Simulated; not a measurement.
# V_O (site 2) in KSbO3 (R-3), charge −1, part 2 of 2

How does the lattice of KSbO3 (R-3) respond to V_O (site 2) at charge −1, and which states lie at the filling edge? The model is a cell of 40 host atoms with 1 O taken out.

Plane-wave PAW DFT, LDA; relaxation and single points of a defect supercell at fixed charge in a uniform background.

So far: Starting point; Relaxing the atoms, LDA.

## (3) Single point

Level of this step: plane-wave PAW DFT, LDA; single point of a charged defect supercell on the structure relaxed with LDA.

The relaxed structure is kept and the sampling changed to a 2×2×2 shifted mesh. This run also reports how far each state near the gap is spread, and the spin density at the nuclei.

The sampling is now a 2×2×2 shifted mesh.

The input, qm1_M1.point/input.yaml:

```yaml
crystal:
  checkpoint: "../qm1_M1.relax.run"
  host: checkpoint
total_charge: -1
basis:
  ecutwfc: 420
  xc_grid: 2
hamiltonian:
  xc: lda
kpoints:
  mp_grid: { grid: [2, 2, 2], shift: [0.5, 0.5, 0.5] }
magnetization:
  spin_polarized: true
  initial_magnetization: 1
  spin_locking: { lock_magnetization: hard }
scf:
  occupations: { method: fermi_dirac, width: 0.01 }
  max_iter: 100
output:
  forces: true
  eigenvalues: true
  charged_corrections:
    epsilon: [3.51, 3.51, 2.86]
    static_epsilon: [8.27, 8.27, 5.66]
    defect_position: [0.221382, 0.518517, 0.68707]
  eigenstates: { localisation: true }
  populations: true
  efg: {}
  band_densities: [{ bands: [v1, v1] }, { bands: [c1, c1] }]
  write_density: true
  write_potential: true
  volumetric_format: npy
checkpoint:
  write: "../qm1_M1.point.run"
  compress: false
  write_wavefunctions: false
  write_every: 100000
```

Run with:

```
$ dft run input.yaml --threads 2 --pin off --max-ram 3768MiB --backend cpu --events-out ev --progress --plain --runs-dir out
```

Numbers of over 12 decimals in the logs are rounded to 6 here.

Output:

```text
[...]
crystal.checkpoint: the structure is that of <dir>, a `relax` run, at its step 8: its result, under lda at a charge of -1 e; 39 atoms read, 0 with a starting moment; no density is read with it (checkpoint.read); crystal.structure_sha256 for this input is
Sb: output.efg is read without spin–orbit coupling, which moves field gradients at and beside such atoms by some per cent and up to a factor of two; PAW files take it under magnetization.noncollinear and magnetization.spin_orbit
[...]
Crystal: 39 atoms, lattice volume = 590.953 Å³
Basis set: ecut = 420 eV, 11495 PW (Γ), exchange–correlation on 144×144×90 points (8 copies of the dense FFT grid, shifted against one another)
Bands: 205, of which v1, the nominal top of the filled ones, is band 166 counted from 1 (165 counted from 0)
Symmetry: 1 space group operations
[...]
k-points: 4 of 8 (time reversal used)
[...]
Starting moments: Σ|m| = 1 μB on 39 of 39 sites
[...]
SCF iter   1: F=—  HF=-75442.735480 eV  |F-HF|=—  |Δ(HF+E_count)|=         —  Δρ=3.24e-2 (↑3.13e-2 ↓3.24e-2)  dr2=5.05e1  dr2_m=8.78e-2  M=1.000 μB ∫|m|=1.055 μB  β_m=0.30  ethr=3.10e-3  ⟨swp⟩=6.8  Hψ=6624  notcnv=0  defer=154
[...]
SCF iter  14: F=-75424.105294 eV  HF=-75424.105294 eV  |F-HF|=2.04e-10  |Δ(HF+E_count)|=   1.79e-8  Δρ=5.08e-7 (↑4.49e-7 ↓5.08e-7)  dr2=5.77e-9  dr2_m=2.99e-11  M=1.000 μB ∫|m|=1.065 μB  ethr=3.02e-11  ⟨swp⟩=8.0  Hψ=8747  notcnv=0
SCF 1 converged in 14 iterations: F = -75424.105294 eV  dr2 = 5.77e-9
[...]
SCF converged after 14 iterations
[...]
Magnetization: 1.0000 μB (166.0000 up, 165.0000 down)
Absolute magnetization: 1.0504 μB (∫|ρ↑−ρ↓|, with the PAW one-centre terms)
[...]
Per-site moments (μB) at R_I (Å): [(0.000602898, 1.036119), (0.000186861, 1.020795), (0.070852, 0.816956), [... 36 left out ...]
Free energy (F): -75424.105294 eV
[...]
Internal energy: -75424.105294 eV  (E = F + TS)
E sigma→0 (E₀):  -75424.105294 eV
Fermi energy:    8.352910 (↑ 8.775416, ↓ 7.767447) eV
[...]
--- Forces (eV/Å), atoms counted from 1 ---
  atom   1  K     -0.01373326    -0.00112044     0.00151104
  atom   2  K      0.00863354     0.00043357    -0.00531562
  atom   3  Sb    -0.01100111    -0.11763247     0.03870327
  [... 2 atoms left out ...]
  atom   6  O      0.03004759     0.01269926    -0.01848233
  atom   7  O      0.03572077     0.00560113    -0.06214185
  [... 2 atoms left out ...]
  atom  10  O      0.00737262    -0.00245371    -0.01085584
  atom  11  K     -0.01220587    -0.00328895     0.00470661
  [... 2 atoms left out ...]
  atom  14  Sb    -0.06049478     0.11074354     0.06285610
  [... 3 atoms left out ...]
  atom  18  O      0.00073698     0.00732358     0.01052982
  [... 10 atoms left out ...]
  atom  29  O     -0.01546795     0.00779103     0.00520101
  [... 5 atoms left out ...]
  atom  35  O      0.02909902    -0.00176018    -0.02397151
  [... 4 atoms left out ...]
  max |Σ_I F_I| component: 6.90e-6 eV/Å
--- PAW observables at the nuclei: V_zz in 10²¹ V/m², potentials from the cell's mean, atoms counted from 1 ---
  [... 2 lines on atoms farther from the defect left out ...]
  atom   2  K  V_zz =    +2.515525   η = 0.6406   by run symmetry: allowed
            electrostatic potential = -2068.522802 V   contact ρ = 34517.603474 e/Å³   contact ρ_s (e/Å³): all electrons -0.003500, valence -0.003382
  atom   3  Sb V_zz =   -13.138467   η = 0.4327   by run symmetry: allowed
[...]
atom   6  O  V_zz =    +8.914649   η = 0.6684   by run symmetry: allowed
[...]
atom   7  O  V_zz =    +6.655303   η = 0.5219   by run symmetry: allowed
[...]
atom  10  O  V_zz =    +8.192029   η = 0.7325   by run symmetry: allowed
[...]
atom  11  K  V_zz =    +4.002642   η = 0.7371   by run symmetry: allowed
[...]
atom  14  Sb V_zz =   -16.599382   η = 0.2483   by run symmetry: allowed
[...]
atom  18  O  V_zz =    +7.772147   η = 0.7787   by run symmetry: allowed
[...]
atom  29  O  V_zz =    +8.171282   η = 0.6053   by run symmetry: allowed
[...]
atom  35  O  V_zz =    +7.607481   η = 0.6983   by run symmetry: allowed
[...]
F Makov-Payne    = n/a  (the rows are of the electrons' constant alone; dft place-levels tells what screens the charge)
[...]
--- Band table (eV; the first three rows and the last of 8) ---
[...]
[... further k-points left out ...]
--- Löwdin populations: 39 sites ---
  site symbol       q [e]    m [muB]
     0      K      8.2025     0.0000
     1      K      8.2106     0.0006
     2     Sb     13.4271     0.2414
  [... 2 atoms left out ...]
     5      O      6.9132     0.0713
     6      O      6.9365     0.1219
  [... 2 atoms left out ...]
     9      O      6.9127     0.0535
    10      K      8.2200    -0.0007
  [... 2 atoms left out ...]
    13     Sb     13.5172     0.1706
  [... 3 atoms left out ...]
    17      O      6.9145     0.0468
  [... 10 atoms left out ...]
    28      O      6.9077     0.0984
  [... 5 atoms left out ...]
    34      O      6.9171     0.0737
  [... 4 atoms left out ...]
  spilling = 0.007116 (of n_electrons = 331.000000)
--- Band densities, each state counted as filled ---
  window                                       electrons  max residual (eV)  cut levels
  bands: [v1, v1]                    1.000000 + 1.000000             2.2e-4           0
  bands: [c1, c1]                    1.000000 + 1.000000             1.9e-4           0
```

The job ended after 2.9 min (2 threads of Arm Neoverse V2, shared host; peak memory 1.8 GiB; 5.7 min of CPU time).

Under LDA at a 2×2×2 shifted mesh the largest force component on this structure is 0.12 eV/Å, so it isn't at rest in these settings.

States next to the filling edge at the first k-point, on the run's own zero (eigenstates.tsv). The participation number counts the atoms that a state is spread over, of 39; bands count from 0.

| spin | band | energy (eV) | occupation | participation | largest share on | share |
| --- | --- | --- | --- | --- | --- | --- |
| down | 159 | 5.427 | 1.00 | 12.8 | O15 | 0.18 |
| down | 160 | 5.443 | 1.00 | 16.6 | O24 | 0.10 |
| down | 161 | 5.480 | 1.00 | 14.8 | O6 | 0.14 |
| down | 162 | 5.519 | 1.00 | 9.2 | O15 | 0.24 |
| down | 163 | 5.648 | 1.00 | 3.4 | O7 | 0.53 |
| down | 164 | 7.021 | 1.00 | 7.1 | O7 | 0.29 |
| down | 165 | 8.533 | 0.00 | 9.4 | Sb3 | 0.20 |
| down | 166 | 9.304 | 0.00 | 30.9 | Sb4 | 0.06 |
| down | 167 | 10.313 | 0.00 | 24.1 | Sb23 | 0.09 |
| down | 168 | 10.639 | 0.00 | 24.1 | Sb22 | 0.08 |
| down | 169 | 10.730 | 0.00 | 26.1 | Sb33 | 0.07 |
| up | 160 | 5.389 | 1.00 | 18.4 | O38 | 0.10 |
| up | 161 | 5.421 | 1.00 | 16.3 | O6 | 0.12 |
| up | 162 | 5.467 | 1.00 | 9.2 | O15 | 0.25 |
| up | 163 | 5.572 | 1.00 | 4.1 | O7 | 0.47 |
| up | 164 | 6.841 | 1.00 | 7.1 | O7 | 0.29 |
| up | 165 | 8.275 | 1.00 | 9.2 | Sb3 | 0.20 |
| up | 166 | 9.276 | 0.00 | 30.8 | Sb13 | 0.06 |
| up | 167 | 10.296 | 0.00 | 24.1 | Sb23 | 0.09 |
| up | 168 | 10.620 | 0.00 | 24.3 | Sb33 | 0.07 |
| up | 169 | 10.711 | 0.00 | 26.3 | Sb33 | 0.07 |
| up | 170 | 11.028 | 0.00 | 26.3 | Sb23 | 0.09 |

Under LDA at the first k-point of a 2×2×2 shifted mesh, the highest filled state is spin up, spread over 9 of 39 atoms, and the lowest empty one, 0.26 eV above it, is spin down, spread over 9 of 39 atoms.

Löwdin populations of the atoms near the centre, and their excess over far atoms of the same element, which can also hold differences between inequivalent host sites (the log counts sites from 0):

| atom | distance from the centre (Å) | electrons | excess |
| --- | --- | --- | --- |
| Sb14 | 1.93 | 13.517 | 0.654 |
| Sb3 | 2.00 | 13.427 | 0.564 |
| K11 | 2.41 | 8.220 | 0.020 |
| O7 | 2.72 | 6.937 | 0.032 |
| O6 | 2.81 | 6.913 | 0.009 |
| K2 | 2.82 | 8.211 | 0.011 |
| O29 | 2.89 | 6.908 | 0.003 |
| O10 | 2.94 | 6.913 | 0.008 |

The largest moments in the atoms' spheres: O7 0.12, O29 0.09, Sb3 0.07, O35 0.07, O6 0.07, Sb14 0.06 μB.

Isotropic hyperfine couplings from the contact spin densities (Fermi contact term with core polarisation, no dipolar part), the largest:

| atom | isotope | distance from the centre (Å) | contact spin density (e/Å³) | A (MHz) |
| --- | --- | --- | --- | --- |
| Sb3 | 121Sb | 2.00 | 44.4 | 7087.0 |
| Sb14 | 121Sb | 1.93 | 35.7 | 5691.8 |
| Sb23 | 121Sb | 4.53 | 1.02 | 162.5 |
| Sb22 | 121Sb | 4.60 | 0.815 | 130.0 |
| Sb33 | 121Sb | 3.94 | 0.517 | 82.4 |
| Sb32 | 121Sb | 4.03 | 0.419 | 66.8 |
| O29 | 17O | 2.89 | 0.557 | -50.1 |
| O6 | 17O | 2.81 | 0.528 | -47.4 |
| O35 | 17O | 3.01 | 0.406 | -36.5 |
| O10 | 17O | 2.94 | 0.391 | -35.1 |

Spin density in the bc plane at fractional x = 0.221, through the centre, with atoms of K and O within 0.45 Å of it.

Ten even steps from '_' (-0.001 e/Å³) to '@' (0.071 e/Å³), each cell a mean:
```
____________________________________________________________
____________________________________________________________
____________________________________________________________
____________________________________________________________
____________________________________________________________
____________________________________________________________
____________________________________________________________
____________________________________________________________
____________________________________________________________
____________________________________________________________
____________________________________________________________
____________________________..::..__________________________
____________________________--@@%%..________________________
____________________________::##@@--________________________
______________________________::--::________________________
________________________________....________________________
____________________________________________________________
____________________________________________________________
```
Columns run along b (10.7 Å), rows up along c (6.7 Å). Atoms in or near the plane, at fractional coordinates: K at (0.17, 0.93), O at (0.01, 0.69), K at (0.67, 0.91).

Electrostatic potential energy in the bc plane at fractional x = 0.221, through the centre, with atoms of K and O within 0.45 Å of it. With pseudopotentials it is smooth inside the atoms' cores, unlike the true potential.

Ten even steps from '_' (-27 eV) to '@' (12 eV), each cell a mean:
```
@@%%++______++%%@@@@@@%%%%%%%%%%%%++____..++%%@@@@@@@@@@@@@@
@@%%**..____::##%%@@@@@@@@@@@@@@%%++..____::**%%@@@@@@@@@@@@
@@@@%%++..__--**%%@@@@@@@@@@@@@@%%##==____..**%%@@@@@@@@@@@@
==%%@@%%**++**##@@@@@@@@@@@@@@@@@@%%##++--==##%%@@@@@@@@%%==
__::##@@@@%%%%%%@@@@@@@@@@@@@@@@@@@@@@%%####%%@@@@@@@@@@**__
____==@@@@@@@@@@@@@@@@@@@@@@@@@@@@@@@@@@@@@@@@@@@@@@@@@@##..
..__==@@@@@@@@@@@@@@@@@@@@@@@@@@@@@@@@@@@@@@@@@@@@@@@@@@@@**
##**%%@@@@@@@@@@@@@@@@@@@@%%%%%%%%@@@@@@@@@@@@@@@@@@@@@@%%%%
##%%%%@@@@@@@@@@@@@@@@@@@@%%%%##%%%%@@@@@@@@@@@@@@@@@@@@%%%%
####%%@@@@@@@@@@@@@@@@@@@@@@%%####%%%%@@@@@@@@@@@@@@@@@@%%%%
++##%%%%@@@@@@@@@@@@@@@@@@@@%%%%##%%%%@@@@@@@@@@@@@@@@@@%%++
..++%%@@@@@@@@@@@@@@@@@@@@@@%%++##%%@@@@@@@@@@@@@@@@@@@@%%::
::++%%@@@@@@@@@@@@@@@@@@@@@@%%====%%@@@@@@@@@@@@@@@@@@@@@@++
%%%%@@@@@@@@@@@@@@%%%%@@@@@@@@##**%%@@@@@@@@@@@@%%%%@@@@@@@@
@@@@@@@@@@@@@@@@@@%%##%%%%@@@@@@@@@@@@@@@@@@@@%%####%%%%@@@@
@@@@@@@@@@@@@@@@%%%%####%%%%@@@@@@@@@@@@@@@@@@%%##****%%%%@@
@@%%%%####%%@@@@@@%%######%%@@@@@@%%%%%%%%@@@@%%%%****##%%@@
%%%%**----++%%%%@@%%%%%%%%%%%%%%%%**====**%%%%@@%%%%%%%%%%@@
```
Columns run along b (10.7 Å; values clipped at the 3rd and 97th percentile), rows up along c (6.7 Å). Atoms in or near the plane, at fractional coordinates: K at (0.17, 0.93), O at (0.01, 0.69), K at (0.67, 0.91).

Valence density in the bc plane at fractional x = 0.221, through the centre, with atoms of K and O within 0.45 Å of it. It is the smooth field of the valence electrons, not physical close to the nuclei.

Ten steps, logarithmic in the rise over the least value, from '0' (0.0 e/Å³) to '9' (6.8 e/Å³), each cell a mean:
```
135787530001110025787520011110
125788741000000025788741000111
323577642000000013678752001234
753345531000000001356642001357
985322221000011110123321001368
997410000000111211001110001258
887410000000122221100000000136
565310000000123332100000000124
333210000000123333210000001223
432210000000123433210000001244
653211100000134543210000001356
764211110000135664211100001357
764211221110135665311111111246
554211222221123565321112221124
232111122333212344311113443211
112211012344311122211012454310
123432101234321113332101344320
125665310122210124664210123210
```
Columns run along b (10.7 Å), rows up along c (6.7 Å). Atoms in or near the plane, at fractional coordinates: K at (0.17, 0.93), O at (0.01, 0.69), K at (0.67, 0.91).

From the caveats of place-levels on the LDA run of this state at a 2×2×2 shifted mesh, each cut to its opening words:

- charge −1 (1 μB): how wide its charge is, is not read beside other atoms or cores, and a band state would take no correction
- charge −1 (1 μB): a band-filling correction moves a carrier to the host's band edge, which changes its energy by -0.077 eV
- charge −1 (1 μB): its displacements don't fall off away from the defect: farther atoms stand 0.061 Å off the host's places

## (4) Summary of results

```json
{
  "charge": "−1",
  "total moment": "1.00 μB, locked in the input",
  "energy gained in the first finished relaxation of this state as set up": "1.73 eV, from the randomly displaced start",
  "largest displacement from the ideal sites": "0.27 Å",
  "atoms nearest to the centre": "Sb 1.93, Sb 2.00, K 2.41, O 2.72, O 2.81, K 2.82 Å",
  "highest filled state at the first k-point": "spin up, spread over 9 of 39 atoms",
  "lowest empty state at the first k-point": "0.26 eV above it, spin down, spread over 9 of 39 atoms",
  "largest moment in an atom's sphere": "0.12 μB on O7"
}
```

**Reading.** At charge −1 the cell relaxes by 1.73 eV from its start (a figure that depends in part on that start) in its first finished relaxation; after the last one (LDA) atoms stand up to 0.27 Å from the ideal sites; at the first k-point the highest filled state is spread over 9 of 39 atoms and the lowest empty one lies 0.26 eV above it. place-levels (LDA) holds charge −1 at 1 μB, and puts (0/−1) at 3.26 eV (with band filling) above the valence top, with a gap of 3.01 eV. The energy fell by 1.731 eV from the randomly displaced start; against the sites as typed, O7 ends farthest off, by 0.27 Å, once the mean shift is taken out. Under LDA at a 2×2×2 shifted mesh, the place-levels run that reads this state adds a band-filling term of -0.08 eV, which it does where it finds carriers beyond a band edge of the host. Limits: the images are only 6.7 Å apart; LDA makes the gap too small and tends to spread out bound carriers; spin–orbit coupling, which can matter with heavy atoms, is left out; force components of up to 0.12 eV/Å remain in a run at the final settings.

[Logs are printed without paths, hosts, clocks, repeated set-up lines and the standing remarks that a program may print on its own settings, such as how far it seeks lower states.]

[Hosts, paths, dates, database ids (printed as entryN), source tags and the programs' standing remarks are cut or masked in the printed files.]

[A defect's name tells the site on which it was built; relaxed atoms can leave that site.]

[For some hosts the program warned that the k-mesh of the response run may be too coarse for force constants and the static dielectric constant; such warnings are not shown here.]
